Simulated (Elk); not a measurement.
# TlCl (Pm-3m): optical spectra by all-electron TDDFT kernels and BSE

Can a cheap TDDFT kernel stand in for the Bethe-Salpeter equation in TlCl (Pm-3m)?

Method: PBE with a scissors shift, linear response and BSE, all-electron APW+lo, in Elk 11.2.3 (patched build).

This is a report of a sequence of runs, with most program output left out.

The database entry behind the starting cell differs from later determinations by our own check (0.1 to 0.3 % short, probably kX units), so it need not match the best structure at ambient conditions.

### Step 1. Starting point

It takes space group Pm-3m (No. 221, cubic). The conventional cell has a = 3.834 Å, b = 3.834 Å, c = 3.834 Å, α = 90.00°, β = 90.00°, γ = 90.00°. Nearest to Tl lie 8 Cl at 3.32 Å. Nearest to Cl lie 8 Tl at 3.32 Å. Farther neighbours and most contacts between anions are not listed.

The cell and positions come from the Crystallography Open Database and are kept as given unless a step says otherwise. Spin-orbit coupling is left out unless a step names it.

### Step 2. Ground state

The input, elk.in:

```
tasks
  0

xctype
  20

rgkmax
  8.5

gmaxvr
  18.0

lmaxapw
  10

lmaxo
  8

nxlo
  2

lorbcnd
  .true.

autolinengy
  .true.

tshift
  .false.

ngridk
  6 6 6

swidth
  0.0005

maxscl
  80

sppath
  './'

avec
  7.2452099618 0.0000000000 0.0000000000
  0.0000000000 7.2452099618 0.0000000000
  0.0000000000 0.0000000000 7.2452099618

atoms
  2
  'Tl.in'
  1
  0.0000000000 0.0000000000 0.0000000000
  'Cl.in'
  1
  0.5000000000 0.5000000000 0.5000000000
```

The run is started by

```sh
$ OMP_NUM_THREADS=4 elk > log
```

Elapsed: 14 s, on 4 threads of Arm Neoverse V1, shared host; peak memory 0.18 GiB; 40 s of CPU time.

Gap 2.08 eV, least direct gap 2.08 eV on this mesh.

### Step 3. TB09 potential

The TB09 potential is fitted to give wider gaps than a GGA at the cost of a density functional; the difference of the two least direct gaps sets the scissors shift.

Changes to elk.in since step 2:

```diff
@@ -4,3 +4,3 @@
 xctype
-  20
+  100 208 12
 
@@ -18,9 +18,3 @@
 
-nxlo
-  2
-
 lorbcnd
-  .true.
-
-autolinengy
   .true.
@@ -37,3 +31,12 @@
 maxscl
-  80
+  35
+
+mixtype
+  3
+
+epspot
+  1.e-5
+
+epsengy
+  1.0
```

The run is started by

```sh
$ OMP_NUM_THREADS=4 elk > log
```

Run time: 68 s. Hardware: 4 threads; peak memory 0.22 GiB.

Gap 3.09 eV, least direct gap 3.09 eV on this mesh. The potential's own target was not met, but the gap had settled. The shift taken is 1.012 eV.

### Step 4. Shifted mesh for spectra

Spectra converge faster on a mesh shifted off the symmetry points, so the states are solved again there.

Changes to elk.in since step 3:

```diff
@@ -4,3 +4,3 @@
 xctype
-  100 208 12
+  20
 
@@ -18,3 +18,9 @@
 
+nxlo
+  2
+
 lorbcnd
+  .true.
+
+autolinengy
   .true.
@@ -25,3 +31,3 @@
 ngridk
-  6 6 6
+  4 4 4
 
@@ -31,12 +37,9 @@
 maxscl
-  35
+  80
 
-mixtype
-  3
+vkloff
+  0.05 0.15 0.25
 
-epspot
-  1.e-5
-
-epsengy
-  1.0
+nempty
+  10
```

The run is started by

```sh
$ OMP_NUM_THREADS=4 elk > log
```

Elapsed: 29 s, on 4 threads; peak memory 0.19 GiB; 98 s of CPU time.

Gap 2.35 eV, least direct gap 2.35 eV on this mesh.

### Step 5. Independent particles

The simplest spectrum: a sum over transitions, no local fields.

Changes to elk.in since step 4:

```diff
@@ -1,3 +1,4 @@
 tasks
-  0
+  120
+  121
 
@@ -33,8 +34,2 @@
 
-swidth
-  0.0005
-
-maxscl
-  80
-
 vkloff
@@ -44,2 +39,20 @@
   10
+
+swidth
+  0.00551
+
+scissor
+  0.03717
+
+gmaxrf
+  2.5
+
+wplot
+  241 100 0
+  0.0 0.4444
+
+optcomp
+  1 1
+  2 2
+  3 3
```

The run is started by

```sh
$ OMP_NUM_THREADS=4 elk > log
```

Wall time 2.3 s (4 threads); peak memory 0.14 GiB; 7.7 s of CPU time.

ε(0) = 5.13, tallest peak 12.8 at 6.17 eV.

### Step 6. RPA with local fields

Local fields come in through the Hartree kernel.

Changes to elk.in since step 5:

```diff
@@ -1,4 +1,3 @@
 tasks
-  120
-  121
+  320
 
@@ -47,3 +46,3 @@
 gmaxrf
-  2.5
+  1.5
 
@@ -57,2 +56,5 @@
   3 3
+
+fxctype
+  1
```

The run is started by

```sh
$ OMP_NUM_THREADS=4 elk > log
```

It took 5.8 s on 4 threads; peak memory 0.14 GiB.

ε(0) = 4.49, tallest peak 10.2 at 6.22 eV.

### Step 7. Bootstrap kernel

The bootstrap kernel is long-ranged and tied to the screening, and can bind an exciton.

Changes to elk.in since step 6:

```diff
@@ -58,3 +58,3 @@
 fxctype
-  1
+  210
```

The run is started by

```sh
$ OMP_NUM_THREADS=4 elk > log
```

The job ended after 5.8 s (4 threads; peak memory 0.14 GiB).

ε(0) = 5.07, tallest peak 11.3 at 6.07 eV.

### Step 8. Adiabatic LDA kernel

A local kernel lacks the 1/q² term that binds excitons in a solid.

Changes to elk.in since step 7:

```diff
@@ -58,3 +58,3 @@
 fxctype
-  210
+  3
```

The run is started by

```sh
$ OMP_NUM_THREADS=4 elk > log
```

Wall time 8.2 s (4 threads); peak memory 0.14 GiB.

ε(0) = 4.68, tallest peak 10.9 at 6.22 eV.

### Step 9. Inverse dielectric matrix

The static inverse dielectric matrix screens the electron-hole attraction in the next steps.

Changes to elk.in since step 8:

```diff
@@ -1,3 +1,3 @@
 tasks
-  320
+  180
 
@@ -46,3 +46,3 @@
 gmaxrf
-  1.5
+  2.5
 
@@ -56,5 +56,2 @@
   3 3
-
-fxctype
-  3
```

The run is started by

```sh
$ OMP_NUM_THREADS=4 elk > log
```

Wall time 1.8 min (4 threads); peak memory 0.15 GiB; 7.2 min of CPU time.

### Step 10. BSE

Light makes an electron and a hole together. The Bethe-Salpeter equation adds their screened attraction and their exchange, in a window of bands around the gap.

Changes to elk.in since step 9:

```diff
@@ -1,3 +1,5 @@
 tasks
-  180
+  185
+  186
+  187
 
@@ -57,2 +59,8 @@
 
+nvbse
+  3
+
+ncbse
+  3
+
 sppath
```

The run is started by

```sh
$ OMP_NUM_THREADS=4 elk > log
```

Run time: 47 s. Hardware: 4 threads; peak memory 0.16 GiB; 3.4 min of CPU time.

ε(0) = 4.83, tallest peak 13.8 at 4.97 eV; lowest state 2.858 eV.

The ε₂, BSE has structure finer than the step of the table below, so its rows give means over 0.5 eV, whole bins alone (the curve runs from 0 to 12.0 eV). Peaks (eV: height): 2.91: 4.34, 3.91: 7.25, 4.97: 13.8.

Broadening 0.15 eV; scissors 1.01 eV from TB09; shifted mesh; transition window only; mean of xx, yy and zz. Limits: finite bands, cutoff and mesh; coarse k mesh; exciton not shown settled in the k mesh. Table of ε₂, BSE by photon energy; means over each step:

| photon energy (eV) | ε₂, BSE |
| --- | --- |
| 0.5 | 0.0296 |
| 1.0 | 0.0661 |
| 1.5 | 0.123 |
| 2.0 | 0.249 |
| 2.5 | 0.968 |
| 3.0 | 3.02 |
| 3.5 | 1.88 |
| 4.0 | 5.70 |
| 4.5 | 6.81 |
| 5.0 | 12.4 |
| 5.5 | 9.28 |
| 6.0 | 5.40 |
| 6.5 | 3.39 |
| 7.0 | 3.24 |
| 7.5 | 1.38 |
| 8.0 | 1.90 |
| 8.5 | 1.34 |
| 9.0 | 0.840 |
| 9.5 | 0.341 |
| 10.0 | 0.152 |
| 10.5 | 0.0797 |
| 11.0 | 0.0672 |
| 11.5 | 0.0563 |

### Step 11. BSE, triplet (no exchange term)

Changes to elk.in since step 10:

```diff
@@ -65,2 +65,5 @@
 
+hxbse
+  .false.
+
 sppath
```

The run is started by

```sh
$ OMP_NUM_THREADS=4 elk > log
```

It took 38 s on 4 threads; peak memory 0.15 GiB; 2.5 min of CPU time.

The lowest triplet lies at 2.829 eV; without spin-orbit coupling triplets are dark, so no spectrum is read.

### Step 12. BSE, no direct term

Changes to elk.in since step 11:

```diff
@@ -65,3 +65,3 @@
 
-hxbse
+hdbse
   .false.
```

The run is started by

```sh
$ OMP_NUM_THREADS=4 elk > log
```

Elapsed: 12 s, on 4 threads; peak memory 0.16 GiB.

ε(0) = 3.99, tallest peak 10.6 at 6.47 eV; lowest state 3.381 eV.

### Step 13. BSE, fewer transitions

Changes to elk.in since step 12:

```diff
@@ -60,9 +60,6 @@
 nvbse
-  3
+  2
 
 ncbse
-  3
-
-hdbse
-  .false.
+  2
```

The run is started by

```sh
$ OMP_NUM_THREADS=4 elk > log
```

Wall time 30 s (4 threads); peak memory 0.15 GiB.

ε(0) = 4.03, tallest peak 11.9 at 4.97 eV; lowest state 2.860 eV.

### Step 14. BSE, beyond Tamm-Dancoff

Changes to elk.in since step 13:

```diff
@@ -60,6 +60,9 @@
 nvbse
-  2
+  3
 
 ncbse
-  2
+  3
+
+bsefull
+  .true.
```

The run is started by

```sh
$ OMP_NUM_THREADS=4 elk > log
```

The job ended after 82 s (4 threads; peak memory 0.18 GiB; 5.2 min of CPU time).

ε(0) = 4.83, tallest peak 13.8 at 4.97 eV; lowest state 2.857 eV.

### Step 15. BSE, a keyword of another program

Changes to elk.in since step 14:

```diff
@@ -65,4 +65,4 @@
 
-bsefull
-  .true.
+nbandso
+  4
```

The run is started by

```sh
$ OMP_NUM_THREADS=4 elk > log
```

Wall time 0.01 s (4 threads); peak memory 0.05 GiB.

The run stopped with an error after 0.01 s.

The program's words: Error(readinput): invalid block name : nbandso

The fault put into this input: a keyword that this program doesn't know.

### Step 16. The spectra together

All on the shifted 4×4×4 mesh, broadened by 0.15 eV. Times are wall times on 4 threads of Arm Neoverse V1, shared host, good to a factor of about two. BSE times leave out the screening step.

| level | ε(0) | tallest peak (eV) | height | lowest state (eV) | binding (eV) | time |
| --- | --- | --- | --- | --- | --- | --- |
| independent particles | 5.13 | 6.17 | 12.8 | - | - | 2.3 s |
| RPA with local fields | 4.49 | 6.22 | 10.2 | - | - | 5.8 s |
| bootstrap kernel | 5.07 | 6.07 | 11.3 | - | - | 5.8 s |
| adiabatic LDA kernel | 4.68 | 6.22 | 10.9 | - | - | 8.2 s |
| BSE | 4.83 | 4.97 | 13.8 | 2.858 | 0.508 | 47 s |
| BSE, triplet (no exchange term) | - | - | - | 2.829 | 0.537 | 38 s |
| BSE, no direct term | 3.99 | 6.47 | 10.6 | 3.381 | -0.015 | 12 s |
| BSE, fewer transitions | 4.03 | 4.97 | 11.9 | 2.860 | 0.507 | 30 s |
| BSE, beyond Tamm-Dancoff | 4.83 | 4.97 | 13.8 | 2.857 | 0.509 | 82 s |

### Step 17. Outcome

```
PBE gap               : 2.08 eV
TB09 gap              : 3.09 eV (loop not fully converged; the shift rests on it)
lowest exciton, BSE   : 2.86 eV (not settled in the k mesh)
kernel nearest to BSE : bootstrap kernel
```

What this shows: Judged by the weight under ε₂ up to 1 eV above the direct gap, bootstrap kernel comes nearest to BSE (52 % of it); the others hold 35 % (independent particles), 33 % (adiabatic LDA kernel) and 33 % (RPA with local fields). BSE puts the lowest exciton at 2.86 eV, 0.51 eV under the least direct gap on this mesh; one mesh cell's Coulomb term is 0.59 eV, so the binding is not shown settled. Local fields lower ε(0) from 5.13 to 4.49. BSE gives 4.83 from its narrow window of bands, against 3.99 without the direct term. No kernel puts its tallest peak under the direct gap; smaller peaks under it are not judged by this test. The variant «triplet (no exchange term)» moves the lowest state by −0.029 eV. The variant «no direct term» moves the lowest state by +0.523 eV. The variant «fewer transitions» moves the lowest state by +0.002 eV. The variant «beyond Tamm-Dancoff» moves the lowest state by under 1 meV. The mesh is coarse, so peak shapes are jagged and only trends between levels carry over. The shifted mesh breaks the symmetry, so axes that should agree can differ.

[Paths, hosts, dates, memory and timing lines, banners, echoed tables and standing remarks are left out of the program output.]

[Logs are printed without paths, hosts, clocks, repeated set-up lines and the standing remarks that a program may print on its own settings, such as how far it seeks lower states.]

[Runs of the session that timed out or met a known fault of the program may be left out.]

[Hosts, paths, dates, database ids (printed as entryN), source tags and the programs' standing remarks are cut or masked in the printed files.]
